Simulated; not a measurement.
# The g tensor of MnCl2 (Scacchite), calculated

Wanted: g, the zero-field splitting and the hyperfine couplings of MnCl2 (Scacchite).

Method: DFT, PBE+U, plane-wave PAW, PAW set soft_2, collinear spin, scalar-relativistic.

The database entry behind the starting cell has ideal inner coordinates that were not refined, so it need not match the best structure at ambient conditions.

**1. Starting point**

Symmetry: R-3m, No. 166, trigonal system. Conventional cell: a = 3.686 Å, b = 3.686 Å, c = 17.470 Å, α = 90.00°, β = 90.00°, γ = 120.00°. Mn has 6 Cl at 2.58 Å nearest. Nearest to Cl lie 3 Mn at 2.58 Å. Farther neighbours and most contacts between anions are not listed.

The structure is an entry of the Crystallography Open Database.

The primitive cell that is run holds one Mn ion, whose images are parallel to it.

**2. Spin density and spin-orbit coupling**

One collinear run gives the spin density, also at the nuclei; a second pass then couples the two spin channels by spin-orbit coupling for several directions of the moment, which gives orbital moments and direction energies. U = 4 eV on Mn is meant to offset the tendency of semilocal functionals to spread the spin.

input.yaml

```yaml
crystal:
  lattice:
    - [1.843, 1.0640565461, 5.8233333333]
    - [-1.843, 1.0640565461, 5.8233333333]
    - [0.0, -2.1281130922, 5.8233333333]
  atoms:
    - { symbol: Mn, position: [0.0, 0.0, 0.0], spin: 5.0 }
    - { symbol: Cl, position: [0.75, 0.75, 0.75] }
    - { symbol: Cl, position: [0.25, 0.25, 0.25] }
magnetization:
  spin_polarized: true
kpoints:
  mp_grid: { grid: [6, 6, 6] }
scf:
  lower_state_search: "off"
  occupations: { method: fermi_dirac, width: 0.01 }
hamiltonian:
  xc: pbe
  hubbard: [{ species: Mn, l: d, u_eff: 4 }]
output:
  efg:
    contact_densities: true
    quadrupole_moments_barn: { Mn: 0.33, Cl: -0.08112 }
  forces: true
  eigenstates:
    nscf_kmesh: { grid: [6, 6, 6] }
    top_band: c41
    magnetocrystalline_anisotropy:
      directions:
# [... lines on directions and stored grids left out ...]
```

On the command line:

```
dft run input.yaml --threads 2 --pin off --max-ram 5120MiB --backend cpu --events-out ev --progress --plain --runs-dir out
```

Numbers of over 12 decimals in the logs are rounded to 6 here.

Output:

```text
basis.fft_grid_basis auto: the FFT boxes are laid along the combinations [[1, -1, 0], [0, 1, 0], [0, -1, 1]] of the cell's own vectors, 3.686, 6.200 and 3.686 Å long. The dense box has 25×45×25 points. Along the cell's own vectors, as sized, it would have 45×45×45, 3.24 times as many. Of the 12 symmetry operations that the crystal satisfies within crystal.symmetry.tolerance (time reversal apart; of a slab, those that [...]
[...]
Engine: dft, aarch64-unknown-linux-gnu
Pseudopotentials: kind: paw
Pseudopotential: Mn, paw, valence charge 15, recommended cutoff 420 eV (normal), Mn.paw
Pseudopotential: Cl, paw, valence charge 7, recommended cutoff 420 eV (normal), Cl.paw
Functional definition: PBE
  parameter kappa = 0.804
  parameter beta = 0.066725
  exchange = pbe_x(kappa = kappa, mu = beta*pi^2/3)
  correlation = pbe_c(beta = beta)
Crystal: 3 atoms, lattice volume = 68.519 Å³
Basis set: ecut = 420 eV, 1333 PW (Γ), FFT grids on a1−a2, a2, −a2+a3, exchange–correlation on 50×90×50 points (8 copies of the dense FFT grid, shifted against one another)
Bands: 21, of which v1, the nominal top of the filled ones, is band 15 counted from 1 (14 counted from 0)
Symmetry: 12 space group operations
Space group: R-3m (ITA 166), of the structure as read, at distance tolerance 4.1e-5 Å
Magnetic group: BNS 166.97 (UNI 1327), of the structure as read, at distance tolerance 4.1e-5 Å
k-points: 32 of 216
Non-local potential: Mn, projectors of the file, l = 0: 3, l = 1: 2, l = 2: 3, l = 3: 1
Non-local potential: Cl, projectors of the file, l = 0: 2, l = 1: 2, l = 2: 2
PAW form: soft (Blöchl's): semilocal exchange-correlation on the pseudo side does not see the compensation charge
PAW one-centre angular grid: Mn, 590 points (default); XC on 64 Gauss nodes
PAW one-centre angular grid: Cl, 110 points (default); XC on 64 Gauss nodes
Initial density: superposition of atomic densities (chi_scale 0.1, normalization cell, long waves kept (reshape's long-wave potential 0.22 eV rms))
Starting moments: Σ|m| = 5 μB on 1 of 3 sites
Initial wavefunctions: pseudopotential atomic-orbital guess
Functional: x = pbe(κ = 0.804, μ = 0.219515), c = pbe(β = 0.066725)
SCF iter   1: F=—  HF=-6066.211073 eV  |F-HF|=—  |Δ(HF+E_count)|=         —  Δρ=2.71e-1 (↑8.14e-2 ↓2.71e-1)  dr2=1.12e2  dr2_m=6.66e0  M=2.236 μB ∫|m|=2.325 μB  β_m=0.30  ethr=3.10e-3  ⟨swp⟩=5.7  Hψ=6070  notcnv=0
preconditioner: auto → Kerker (q_TF=auto, 2.364 Å⁻¹)  [metal: Δε(μ)=0.003 eV  Ē_g=10.653 eV  σ=0.010 eV  W_gap=0.07  n_scr=16 (ndim 8)  ℏωp=20.6 eV  f_vac=0.043  D(μ)=6.61/eV (n_scr^D=90)]
spin=Collinear: Kerker preconditioning applied to the charge; magnetization (m = ρ↑ − ρ↓) channel mixes plain (no charge-response kernel on spin).
SCF iter   2: F=—  HF=-6061.086867 eV  |F-HF|=—  |Δ(HF+E_count)|=    5.12e0  Δρ=4.00e-2 (↑4.00e-2 ↓2.96e-2)  dr2=2.17e0  dr2_m=3.84e-2  M=5.000 μB ∫|m|=5.000 μB  β_m=0.30  ethr=3.10e-3  ⟨swp⟩=4.0  Hψ=3968  notcnv=0  defer=97
preconditioner: auto → none  [insulator: Δε(μ)=3.391 eV  Ē_g=11.570 eV  σ=0.010 eV  W_gap=1.00  n_scr=16 (ndim 8)  ℏωp=20.6 eV  f_vac=0.027  D(μ)=0.00/eV (n_scr^D=0)  ε∞_Penn≈4.2]
SCF iter   3: F=—  HF=-6060.402642 eV  |F-HF|=—  |Δ(HF+E_count)|=   6.84e-1  Δρ=1.90e-2 (↑1.81e-2 ↓1.90e-2)  dr2=5.14e-1  dr2_m=1.15e-2  M=5.000 μB ∫|m|=5.000 μB  β_m=0.30  ethr=3.10e-3  ⟨swp⟩=2.9  Hψ=3114  notcnv=0  defer=80
Mixer restart at iter 3: flushing history
spin-set hold released at iteration 3 (the charge has settled, or the pull on large starting moments outlasts its swing): the magnetisation degrees of freedom join the quasi-Newton model from the next iteration; the mixer history was flushed
SCF iter   4: F=—  HF=-6060.317133 eV  |F-HF|=—  |Δ(HF+E_count)|=   8.55e-2  Δρ=9.60e-3 (↑6.88e-3 ↓9.60e-3)  dr2=5.84e-2  dr2_m=1.75e-2  M=5.000 μB ∫|m|=5.000 μB  β_m=0.38  ethr=1.77e-3  ⟨swp⟩=2.8  Hψ=2777  notcnv=0  defer=95
SCF iter   5: F=—  HF=-6060.397942 eV  |F-HF|=—  |Δ(HF+E_count)|=   8.08e-2  Δρ=5.41e-3 (↑3.30e-3 ↓5.41e-3)  dr2=1.51e-2  dr2_m=5.78e-3  M=5.000 μB ∫|m|=5.000 μB  β_m=0.49  ethr=2.01e-4  ⟨swp⟩=3.2  Hψ=2563  notcnv=0  defer=95
SCF iter   6: F=—  HF=-6060.444701 eV  |F-HF|=—  |Δ(HF+E_count)|=   4.68e-2  Δρ=1.52e-3 (↑8.18e-4 ↓1.52e-3)  dr2=3.04e-3  dr2_m=4.17e-4  M=5.000 μB ∫|m|=5.000 μB  β_m=0.54  ethr=5.19e-5  ⟨swp⟩=3.1  Hψ=2753  notcnv=0  defer=95
SCF iter   7: F=—  HF=-6060.447694 eV  |F-HF|=—  |Δ(HF+E_count)|=   2.99e-3  Δρ=3.47e-4 (↑2.74e-4 ↓3.47e-4)  dr2=4.12e-4  dr2_m=2.36e-5  M=5.000 μB ∫|m|=5.000 μB  β_m=0.61  ethr=1.05e-5  ⟨swp⟩=3.0  Hψ=2541  notcnv=0  defer=95
SCF iter   8: F=—  HF=-6060.447464 eV  |F-HF|=—  |Δ(HF+E_count)|=   2.30e-4  Δρ=5.62e-5 (↑5.48e-5 ↓5.62e-5)  dr2=3.88e-6  dr2_m=4.86e-7  M=5.000 μB ∫|m|=5.000 μB  β_m=0.68  ethr=1.42e-6  ⟨swp⟩=2.0  Hψ=2241  notcnv=0  defer=95
SCF iter   9: F=—  HF=-6060.447461 eV  |F-HF|=—  |Δ(HF+E_count)|=   3.13e-6  Δρ=2.36e-5 (↑2.36e-5 ↓1.16e-5)  dr2=2.93e-7  dr2_m=1.35e-7  M=5.000 μB ∫|m|=5.000 μB  β_m=0.65  ethr=1.34e-8  ⟨swp⟩=2.0  Hψ=2270  notcnv=0  defer=95
iter 10 met the thresholds in force, and the SCF goes on: an eigenvalue changes by 0.95 meV, over its tolerance of 0.50 meV (output.eigenvalues, Limitations)
SCF iter  10: F=-6060.447460 eV  HF=-6060.447460 eV  |F-HF|=1.17e-8  |Δ(HF+E_count)|=   5.94e-8  Δρ=8.25e-6 (↑8.25e-6 ↓2.49e-6)  dr2=3.02e-8  dr2_m=1.58e-8  M=5.000 μB ∫|m|=5.000 μB  β_m=0.78  ethr=3.45e-10  ⟨swp⟩=11.7  Hψ=9739  notcnv=0
SCF iter  11: F=-6060.447460 eV  HF=-6060.447460 eV  |F-HF|=1.35e-10  |Δ(HF+E_count)|=   5.60e-9  Δρ=8.52e-7 (↑8.52e-7 ↓7.13e-7)  dr2=2.50e-10  dr2_m=2.97e-10  M=5.000 μB ∫|m|=5.000 μB  ethr=1.04e-10  ⟨swp⟩=5.2  Hψ=7089  notcnv=0
SCF 1 converged in 11 iterations: F = -6060.447460 eV  dr2 = 2.50e-10
  greatest PAW one-centre occupation: 1.003 electrons in one spin orbital (limit 2), on the Mn atom at site 0 (counted from 0), in its partial waves of l = 1
NSCF: frozen V_eff on 32 k-points
Magnetocrystalline anisotropy: 0 of 32 k-points coupled
Magnetocrystalline anisotropy: 32 of 32 k-points coupled
SCF converged after 11 iterations
an eigenvalue changed by more than its tolerance at an iteration that met the thresholds in force, so the SCF went on 1 time: the last check found none over its tolerance
Magnetization: 5.0000 μB (17.0000 up, 12.0000 down)
Absolute magnetization: 5.0003 μB (∫|ρ↑−ρ↓|, with the PAW one-centre terms)
Spin contamination: 0.0075 ħ² per cell (⟨S²⟩ above its minimum at these occupations)
Per-site moments (μB) at R_I (Å): [(4.520628, 1.063604), (0.061678, 1.063604), (0.061678, 1.063604)]
Free energy (F): -6060.447460 eV
Harris-Foulkes:  -6060.447460 eV  (|F-HF|=1.35e-10)
Internal energy: -6060.447460 eV  (E = F + TS)
E sigma→0 (E₀):  -6060.447460 eV
Fermi energy:    5.996166 eV
[...]
--- Forces (eV/Å), atoms counted from 1 ---
  atom   1  Mn     0.00000000     0.00000000     0.00000000
  atom   2  Cl     0.00000000    -0.00000000    -0.33128439
  atom   3  Cl     0.00000000     0.00000000     0.33128439
  max |Σ_I F_I| component: 5.55e-17 eV/Å
--- PAW observables at the nuclei: V_zz in 10²¹ V/m², potentials from the cell's mean, atoms counted from 1 ---
  atom   1  Mn V_zz =    +0.357941   η = 0.0000   by run symmetry: allowed   C_q = +2.8561 MHz
            electrostatic potential = -3023.929876 V   contact ρ = 87779.507764 e/Å³   contact ρ_s (e/Å³): all electrons -3.524132, valence +6.153047
  atom   2  Cl V_zz =    -1.247831   η = 0.0000   by run symmetry: allowed   C_q = +2.4476 MHz
            electrostatic potential = -1774.482516 V   contact ρ = 24095.741497 e/Å³   contact ρ_s (e/Å³): all electrons +0.961978, valence +0.976571
  atom   3  Cl V_zz =    -1.247831   η = 0.0000   by run symmetry: allowed   C_q = +2.4476 MHz
            electrostatic potential = -1774.482516 V   contact ρ = 24095.741497 e/Å³   contact ρ_s (e/Å³): all electrons +0.961978, valence +0.976571
--- Band table (eV; the first three rows and the last of 64) ---
[...]
Occupation matrices written to <dir>
```

Wall time 37 s (2 threads of Arm Neoverse V2, shared host); peak memory 0.46 GiB; 74 s of CPU time.

The cell carries 5.00 μB, S = 5/2 on each ion. Mn (atom 1) has 6 Cl at 2.58 Å round it and 4.52 μB in its sphere.

The spin-orbit pass, by direction of the magnetisation (its table summed over the atoms):

```csv
direction,energy (meV),orbital moment (μB),on atom 1 (μB)
[1 0 0],0.0000,0.0006,0.0007
[0 1 0],0.0000,0.0006,0.0007
[0 0 1],-0.0102,0.0006,0.0008
[1 1 0],0.0000,0.0006,0.0007
[1 0 1],-0.0051,0.0006,0.0007
[0 1 1],-0.0051,0.0006,0.0007
[1 1 1],-0.0034,0.0006,0.0007
```

With g(n) = 2.0023 + L(n)/S, L and S summed over the cell's ions (S = 5/2), fitted to a symmetric tensor and averaged over the point group, the principal values are:

g = 2.0026, isotropic.

The direction energies per ion, fitted to a tensor and divided by S(S − 1/2), give D = -492 MHz.

Isotropic hyperfine couplings from the spin density at the nuclei:

```csv
atom,nucleus,atoms with this value,A_iso (MHz)
1,⁵⁵Mn,1,-115.3
2,³⁵Cl,2,12.5
```

The ion's own value rests on core polarisation and comes out too small in this program at this level.

**3. The ladder**

No level is known beforehand to be right for these quantities, so the functional, U and numerical settings are varied. All functionals run on PAW datasets made for PBE.

Times are on 2 threads of Arm Neoverse V2, shared host.

```csv
run,mesh,time,moment (μB),g₁,g₂,g₃,D (MHz),A_iso ⁵⁵Mn (MHz),A_iso ³⁵Cl (MHz)
PBE+U Mn 4 eV,6×6×6,37 s,5.00,2.0026,2.0026,2.0026,-492,-115.3,12.5
PBE,6×6×6,36 s,5.00,2.0038,2.0038,2.0038,-788,-116.6,14.8
PBE+U Mn 2 eV,6×6×6,38 s,5.00,2.0031,2.0031,2.0031,-614,-116.2,13.6
"PBE+U Mn 4 eV, cutoff 350 eV",6×6×6,35 s,5.00,2.0026,2.0026,2.0026,-489,-115.3,12.5
PBEsol+U Mn 4 eV,6×6×6,37 s,5.00,2.0025,2.0025,2.0026,-491,-118.6,12.0
```

**4. Summary of results**

| Item | Value |
| --- | --- |
| spin | S = 5/2 on Mn (as for Mn²⁺ high-spin d⁵), 6 Cl at 2.58 Å |
| g | 2.0026 (isotropic) |
| D | -492 MHz |
| A_iso on Mn, atom 1 | -115.3 MHz (⁵⁵Mn) |
| A_iso on Cl, atom 2 | 12.5 MHz (³⁵Cl) |

What this shows: As a paramagnet of local spins, MnCl2 (Scacchite) has S = 5/2 on each ion and g = 2.0026 (isotropic), with D = -492 MHz (PBE+U Mn 4 eV); the run puts the contact coupling on Mn at -115 MHz. The shift from the free-electron value is small, as for a half-filled shell without orbital momentum. D < 0: the spin prefers the main axis. The mean g shift is +0.002 at U = 0 eV, +0.001 at U = 2 eV and +0.000 at U = 4 eV. The run with cutoff 350 eV moves g by less than 0.0001. Over the levels the principal g values move by up to 0.0013. Over the levels whose D holds up it spans -788 MHz to -491 MHz. Orbital moments are counted in the atomic spheres alone. The contact coupling of a d ion comes from core polarisation, which the runs underestimate, at times by more than half, by the functional and perhaps by the program's treatment of the core; the orbital part of the hyperfine coupling isn't included. The parallel pattern is a device, not a claim about the crystal's order. In it the couplings also hold the fields sent by neighbouring ions, which cancel in part in other patterns, so they aren't those of a dilute ion. In a concentrated magnet the direction energies also hold anisotropic exchange, and the dipolar anisotropy, which can be as large as this, is left out, so the crystal's easy axis can differ.

[Logs are printed without paths, hosts, clocks, repeated set-up lines and the standing remarks that a program may print on its own settings, such as how far it seeks lower states.]

[Hosts, paths, dates, database ids (printed as entryN), source tags and the programs' standing remarks are cut or masked in the printed files.]

[A later check with an all-electron program, on Mn²⁺ in one crystal, gave about the same coupling, so for Mn the shortfall against experiment is probably not the program's treatment of the core; other ions were not checked so.]
